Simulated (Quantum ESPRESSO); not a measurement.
# Core-hole calculation of the Cl K edge in RbCl (Pm-3m), part 3 of 4

What does one-electron theory with a core hole give for the Cl K edge of RbCl (Pm-3m)?

Quantum ESPRESSO 7.5; X-ray absorption near-edge structure, plane-wave PAW LDA, one-electron final states by a Lanczos continued fraction.

So far. Step 8 (Spectrum with FCH, Cl atom 2): Main maxima below 24 eV (height): 3.2 eV (1.60), 4.8 eV (1.89), 15.3 eV (1.00), 16.2 eV (1.07), 18.4 eV (1.71) and 20.2 eV (1.11).  Step 8 (Spectrum with FCH, Cl atom 2): The hole costs E(hole) − E(ground) = 2818.85 eV, and the lowest empty level of the hole cell lies at 8.67 eV, which puts the zero at 2827.52 eV. One term is added: -17.80 eV, since the hole is spin-paired here and a spin-polarised one costs that much less in the free atom (computed apart).

## 9. Another broadening

The final state's lifetime shortens with energy, so measured features broaden above the edge; the saved Lanczos coefficients are redrawn with a width that grows.

xspectra_plot.in reads:

```
&input_xspectra
   calculation='xanes_dipole', edge='K'
   prefix='x', outdir='tmp', xiabs=2, xe0=6.4791
   xonly_plot=.true., x_save_file='xanes.sav'
   xniter=3000, xcheck_conv=20, xerror=0.005
   xcoordcrys=.false., xepsilon(1)=1, xepsilon(2)=0, xepsilon(3)=0
/
&plot
   xnepoint=413, xemin=-10, xemax=45, terminator=.true., cut_occ_states=.true.
   gamma_mode='variable', gamma_energy(1)=4, gamma_energy(2)=25, gamma_value(1)=0.32, gamma_value(2)=2.5
/
&pseudos
   filecore='../Cl.wfc'
/
&cut_occ
   cut_desmooth=0.1, cut_stepl=0.05, cut_stepu=0.05, cut_ierror=1e-5
/
4 4 4 0 0 0
```

Command:

```console
$ OMP_NUM_THREADS=1 xspectra.x -in xspectra_plot.in > xspectra_plot.out
```

Output:

```text
     [... banner and references ...]
Reading input_file
     -------------------------------------------------------------------------

     calculation: xanes_dipole

     xonly_plot: TRUE
        => only the spectrum plot

     main plot parameters:
        cut_occ_states: TRUE
        gamma_mode:  variable
        -> first, constant up to point ( 4.00, 0.32) [eV]
        -> then, linear up to point (25.00, 2.50) [eV]
        -> finally, constant up to xemax
        xemin [eV]: -10.00
        xemax [eV]:  45.00
        xnepoint:  413
[...]
xemin [eV]: -10.00
        xemax [eV]:  45.00
        xnepoint:  413
        energy-dependent broadening parameter:
         -> first, constant up to point ( 4.00, 0.32) [eV]
         -> then, linear up to point (25.00, 2.50) [eV]
         -> finally, constant up to xemax
        Core level energy [eV]:  -2822.
         (from electron binding energy of neutral atoms in X-ray data booklet)

     Cross-section successfully written in xanes.dat

     -------------------------------------------------------------------------
                                END JOB XSpectra
     -------------------------------------------------------------------------
[key lines of the parts left out:]
Fermi level [eV]:   4.2875
```

Wall time 1 s (1 MPI rank of AMD EPYC 9R45, shared host); peak memory 0.05 GiB.

With a Lorentzian half width 0.32 eV up to 4 eV, rising linearly to 2.5 eV at 25 eV (counted from xe0, 2.2 eV below the zero used here), the maxima are 3.0 eV (1.61), 4.8 eV (1.78), 9.7 eV (0.76) and 18.2 eV (1.16).

## 10. Spectrum with FCH, other settings, Cl atom 2

This attempt departs from the first core-hole run: k mesh from sound to 1×1×1.

xspectra.in reads:

```
&input_xspectra
   calculation='xanes_dipole', edge='K'
   prefix='x', outdir='tmp', xiabs=2, xe0=6.4791
   xonly_plot=.false., x_save_file='xanes.sav'
   xniter=3000, xcheck_conv=20, xerror=0.005
   xcoordcrys=.false., xepsilon(1)=1, xepsilon(2)=0, xepsilon(3)=0
/
&plot
   xnepoint=413, xemin=-10, xemax=45, terminator=.true., cut_occ_states=.true.
   xgamma=0.4
/
&pseudos
   filecore='../Cl.wfc'
/
&cut_occ
   cut_desmooth=0.1, cut_stepl=0.05, cut_stepu=0.05, cut_ierror=1e-5
/
1 1 1 0 0 0
```

Command:

```console
$ OMP_NUM_THREADS=1 mpirun --oversubscribe --bind-to none -np 4 xspectra.x -in xspectra.in > xspectra.out
```

Output:

```text
     [... banner and references ...]
Reading input_file

     calculation: xanes_dipole

     xepsilon  [cartesian coordinates]:   1.000000   0.000000   0.000000

     xonly_plot: FALSE
        => complete calculation: Lanczos + spectrum plot

     filecore (core-wavefunction file): ../Cl.wfc

     main plot parameters:
        cut_occ_states: TRUE
        gamma_mode:  constant
        -> using xgamma [eV]:  0.40
        xemin [eV]: -10.00
        xemax [eV]:  45.00
        xnepoint:  413
        xe0 [eV]:   6.479100 (energy zero read in input file)

[...]
Results of STEP 1 successfully written in x_save_file
     x_save_file name:
     ->  xanes.sav
     x_save_file version:  2

     ... End STEP 1 ...

     ... Begin STEP 2 ...

     The spectrum is calculated using the following parameters:
        xe0 [eV]:    6.4791
        the occupied states are elimintate from the spectrum
        xemin [eV]: -10.00
        xemax [eV]:  45.00
        xnepoint:  413
        constant broadening parameter [eV]:    0.400
        Core level energy [eV]:  -2822.
         (from electron binding energy of neutral atoms in X-ray data booklet)

     Cross-section successfully written in xanes.dat

     ... End STEP 2 ...

                                END JOB XSpectra
```

Wall time 2.1 s (4 MPI ranks); peak memory 0.15 GiB.

The run finished. A setting was moved off its sound value on purpose, so it serves as a test and not as the result.

The fault put into the input: the spectrum is summed over the zone centre alone.

Against the first run the r.m.s. difference is 137 %. Another feature, at 7.2 eV (8.03), becomes the highest below 16 eV; the one at 4.8 eV is gone.

```
E (eV)  first run  this run
  -2.0       0.05      0.02
  -0.5       0.09      0.03
   1.0       0.35      0.05
   2.5       1.31      0.07
   4.0       1.63      0.15
   5.5       1.70      0.50
   7.0       0.80      7.45
   8.5       0.53      0.69
  10.0       0.82      0.33
  11.5       0.50      1.99
  13.0       0.83      1.02
  14.5       0.92      0.20
  16.0       0.99      0.20
  17.5       1.40      0.85
  19.0       1.34      1.24
  20.5       1.05      0.19
  22.0       0.56      0.11
  23.5       0.83      0.13
  25.0       1.25      0.45
  26.5       1.29      1.43
  28.0       0.87      0.24
  29.5       1.12      0.33
  31.0       0.72      2.68
```

## 11. Supercell with XCH, Cl atom 2

The holes are 6.5 Å apart. The excited electron is kept in the cell, where it fills the lowest empty states and screens the hole.

Changed against the first core-hole run: core hole to XCH.

scf.in reads:

```
&control
   calculation='scf', prefix='x', pseudo_dir='../pp', outdir='tmp', tprnfor=.true.
/
&system
   ibrav=0, nat=8, ntyp=3, nbnd=40
   ecutwfc=51, ecutrho=290
   occupations='smearing', smearing='gaussian', degauss=0.003
/
&electrons
   conv_thr=8.0e-08, electron_maxstep=120
   mixing_beta=0.5
/
ATOMIC_SPECIES
Rb 1.0 Rb.lda-spn-kjpaw.UPF
Cl0 1.0 Cl.lda-nl-kjpaw-1sch.UPF
Cl 1.0 Cl.lda-nl-kjpaw.UPF
CELL_PARAMETERS angstrom
  3.74000000 3.74000000 3.74000000
  -3.74000000 3.74000000 -3.74000000
  -3.74000000 -3.74000000 3.74000000
ATOMIC_POSITIONS crystal
Rb   0.00000000 0.00000000 0.00000000
Rb   0.00000000 0.50000000 0.50000000
Rb   0.50000000 0.00000000 0.50000000
Rb   0.50000000 0.50000000 0.00000000
Cl0  0.50000000 0.00000000 0.00000000
Cl   0.50000000 0.50000000 0.50000000
Cl   0.00000000 0.00000000 0.50000000
Cl   0.00000000 0.50000000 0.00000000
K_POINTS automatic
4 4 4 0 0 0
```

Command:

```console
$ OMP_NUM_THREADS=1 mpirun --oversubscribe --bind-to none -np 4 pw.x -nk 4 -in scf.in > scf.out
```

Output:

```text
     [... banner and references ...]
[banner, memory and clock lines left out]
using ibrav=0 with symmetry is DISCOURAGED, use correct ibrav instead

     G-vector sticks info

     bravais-lattice index     =            0
     lattice parameter (alat)  =      12.2414  a.u.
     unit-cell volume          =    1412.1193 (a.u.)^3
     number of atoms/cell      =            8
     number of atomic types    =            3
     number of electrons       =        65.00
     number of Kohn-Sham states=           40
     kinetic-energy cutoff     =      51.0000  Ry
     charge density cutoff     =     290.0000  Ry
     scf convergence threshold =      8.0E-08
     mixing beta               =       0.5000
     number of iterations used =            8  plain     mixing
     Exchange-correlation= SLA  PZ   NOGX NOGC
                           (   1   1   0   0   0   0   0)

     celldm(1)=  12.241400  celldm(2)=   0.000000  celldm(3)=   0.000000
     celldm(4)=   0.000000  celldm(5)=   0.000000  celldm(6)=   0.000000

     crystal axes: (cart. coord. in units of alat)
               a(1) = (   0.577350   0.577350   0.577350 )
               a(2) = (  -0.577350   0.577350  -0.577350 )
               a(3) = (  -0.577350  -0.577350   0.577350 )

     reciprocal axes: (cart. coord. in units 2 pi/alat)
               b(1) = ( -0.000000  0.866025  0.866025 )
               b(2) = ( -0.866025  0.866025  0.000000 )
               b(3) = ( -0.866025 -0.000000  0.866025 )

     PseudoPot. #1 for Rb:     Pseudo is Projector augmented-wave + core cor, Zval =  9.0

     PseudoPot. #2 for Cl:     Pseudo is Projector augmented-wave + core cor, Zval =  8.0

[...]
estimated scf accuracy    <       0.00000029 Ry

     iteration #  8     ecut=    51.00 Ry     beta= 0.50
     Davidson diagonalization with overlap
     ethr =  2.95E-10,  avg # of iterations =  2.5

     End of self-consistent calculation

          k =-0.0000 0.0000 0.0000 (  8685 PWs)   bands (ev):

   -20.2853 -20.1458 -20.1458 -20.1458 -14.2098  -8.4511  -8.2447  -8.2447
    -5.0922  -5.0922  -5.0922  -4.8337  -4.8337  -4.8337  -4.1504  -4.1504
    -4.1504  -4.0267  -3.8734  -3.8734  -1.2359  -1.2359  -1.2359   3.1405
     3.1405   3.1405   3.4975   3.4975   3.4975   4.0473   4.0473   4.0473
     8.6030   9.4970   9.4970   9.7333   9.7333   9.7333  10.3805  10.7207

     [... bands of 7 further k-points ...]

     the Fermi energy is     9.9620 ev

!    total energy              =   -1240.05319590 Ry
     total all-electron energy =    -27296.311665 Ry
     estimated scf accuracy    <          1.9E-09 Ry
     smearing contrib. (-TS)   =      -0.00020318 Ry
     internal energy E=F+TS    =   -1240.05299272 Ry

     The total energy is F=E-TS. E is the sum of the following terms:
     one-electron contribution =     -30.89524671 Ry
     hartree contribution      =      48.00240936 Ry
     xc contribution           =    -105.91414496 Ry
     ewald contribution        =    -273.86293796 Ry
     one-center paw contrib.   =    -877.38307245 Ry

     convergence has been achieved in   8 iterations

     Forces acting on atoms (cartesian axes, Ry/au):

     atom    1 type  1   force =     0.00000000   -0.00000000    0.00000000
     atom    2 type  1   force =     0.00000000    0.00000000    0.00000000
     atom    3 type  1   force =    -0.00000000    0.00000000    0.00000000
[...]
atom    7 type  3   force =     0.00000000    0.00000000   -0.00000000
     atom    8 type  3   force =    -0.00000000    0.00000000    0.00000000

     Total force =     0.000000     Total SCF correction =     0.000000

     XML data file, charge density, pseudopotentials, collected wavefunctions
```

Wall time 9.5 s (4 MPI ranks); peak memory 0.26 GiB.

Energy with the hole: -371385.240 eV, cores included.

## 12. Spectrum with XCH, Cl atom 2

Changed against the first core-hole run: core hole to XCH.

Edit xspectra.in of step 10 so:

```diff
@@ -2,3 +2,3 @@
    calculation='xanes_dipole', edge='K'
-   prefix='x', outdir='tmp', xiabs=2, xe0=6.4791
+   prefix='x', outdir='tmp', xiabs=2, xe0=6.3251
    xonly_plot=.false., x_save_file='xanes.sav'
@@ -17,2 +17,2 @@
 /
-1 1 1 0 0 0
+4 4 4 0 0 0
```

Command:

```console
$ OMP_NUM_THREADS=1 mpirun --oversubscribe --bind-to none -np 4 xspectra.x -nk 4 -in xspectra.in > xspectra.out
```

Output:

```text
     [... banner and references ...]
Reading input_file

     calculation: xanes_dipole

     xepsilon  [cartesian coordinates]:   1.000000   0.000000   0.000000

     xonly_plot: FALSE
        => complete calculation: Lanczos + spectrum plot

     filecore (core-wavefunction file): ../Cl.wfc

     main plot parameters:
        cut_occ_states: TRUE
        gamma_mode:  constant
        -> using xgamma [eV]:  0.40
        xemin [eV]: -10.00
        xemax [eV]:  45.00
        xnepoint:  413
        xe0 [eV]:   6.325100 (energy zero read in input file)

[...]
Results of STEP 1 successfully written in x_save_file
     x_save_file name:
     ->  xanes.sav
     x_save_file version:  2

     ... End STEP 1 ...

     ... Begin STEP 2 ...

     The spectrum is calculated using the following parameters:
        xe0 [eV]:    6.3251
        the occupied states are elimintate from the spectrum
        xemin [eV]: -10.00
        xemax [eV]:  45.00
        xnepoint:  413
        constant broadening parameter [eV]:    0.400
        Core level energy [eV]:  -2822.
         (from electron binding energy of neutral atoms in X-ray data booklet)

     Cross-section successfully written in xanes.dat

     ... End STEP 2 ...

                                END JOB XSpectra
```

The job ended after 24 s (4 MPI ranks; peak memory 0.19 GiB).

```
E (eV)  first run  this run
  -2.0       0.05      0.05
  -1.0       0.07      0.07
   0.0       0.13      0.13
   1.0       0.35      0.36
   2.0       1.11      1.10
   3.0       1.58      1.55
   4.0       1.63      1.67
   5.0       1.85      1.94
   6.0       1.61      1.60
   7.0       0.80      0.82
   8.0       0.43      0.42
   9.0       0.65      0.64
  10.0       0.82      0.89
  11.0       0.45      0.49
  12.0       0.67      0.65
  13.0       0.83      0.80
  14.0       0.81      0.81
  15.0       0.98      0.98
  16.0       0.99      0.94
  17.0       0.99      0.98
  18.0       1.59      1.53
  19.0       1.34      1.34
  20.0       1.04      1.07
  21.0       1.02      1.06
  22.0       0.56      0.55
  23.0       0.73      0.75
  24.0       1.04      1.00
  25.0       1.25      1.28
  26.0       1.11      1.12
  27.0       1.02      1.04
  28.0       0.87      0.87
  29.0       0.81      0.84
  30.0       1.08      1.09
  31.0       0.72      0.75
  32.0       0.89      0.86
```

Against the first run the r.m.s. difference is 3 %. The highest intensity below 16 eV goes from 4.8 eV (1.89) to 4.9 eV (1.95).

The photon energy of the zero moves by +0.98 eV.

## 13. Reference energy of the cell

The cell and mesh change for the next run, so it gets a reference energy of its own.

scf.in reads:

```
&control
   calculation='scf', prefix='x', pseudo_dir='../pp', outdir='tmp', tprnfor=.true.
/
&system
   ibrav=0, nat=2, ntyp=2, nbnd=12
   ecutwfc=51, ecutrho=290
   occupations='fixed'
/
&electrons
   conv_thr=2.0e-08, electron_maxstep=120
   mixing_beta=0.5
/
ATOMIC_SPECIES
Rb 1.0 Rb.lda-spn-kjpaw.UPF
Cl 1.0 Cl.lda-nl-kjpaw.UPF
CELL_PARAMETERS angstrom
  3.74000000 0.00000000 0.00000000
  0.00000000 3.74000000 0.00000000
  0.00000000 0.00000000 3.74000000
ATOMIC_POSITIONS crystal
Rb   0.00000000 0.00000000 0.00000000
Cl   0.50000000 0.50000000 0.50000000
K_POINTS automatic
5 5 5 0 0 0
```

Command:

```console
$ OMP_NUM_THREADS=1 mpirun --oversubscribe --bind-to none -np 4 pw.x -nk 4 -in scf.in > scf.out
```

Output:

```text
     [... banner and references ...]
[banner, memory and clock lines left out]
using ibrav=0 with symmetry is DISCOURAGED, use correct ibrav instead

     G-vector sticks info

     bravais-lattice index     =            0
     lattice parameter (alat)  =       7.0676  a.u.
     unit-cell volume          =     353.0298 (a.u.)^3
     number of atoms/cell      =            2
     number of atomic types    =            2
     number of electrons       =        16.00
[...]
xc contribution           =     -26.22799106 Ry
     ewald contribution        =     -66.48568393 Ry
     one-center paw contrib.   =    -221.70931888 Ry

     convergence has been achieved in   7 iterations

     Forces acting on atoms (cartesian axes, Ry/au):

     atom    1 type  1   force =     0.00000000    0.00000000    0.00000000
     atom    2 type  2   force =     0.00000000    0.00000000    0.00000000

     Total force =     0.000000     Total SCF correction =     0.000000

     XML data file, charge density, pseudopotentials, collected wavefunctions
[key lines of the parts left out:]
!    total energy              =    -309.62461735 Ry
```

Elapsed: 2.3 s, on 4 MPI ranks; peak memory 0.09 GiB.

(Continued in part 4 of 4.)

[Banner, clock and machine lines of the logs are left out without a mark of their own.]

[Logs are printed without paths, hosts, clocks, repeated set-up lines and the standing remarks that a program may print on its own settings, such as how far it seeks lower states.]

[Hosts, paths, dates, database ids (printed as entryN), source tags and the programs' standing remarks are cut or masked in the printed files.]

[Lists of maxima count a maximum above −3 eV only where it reaches 4 % of the highest in the window and stands out from its surroundings by 2 % of it (1.5 % where it reaches 55 %); shoulders and weaker maxima are passed over, and of the rest the first, up to two pre-edge ones and the few strongest are named.]
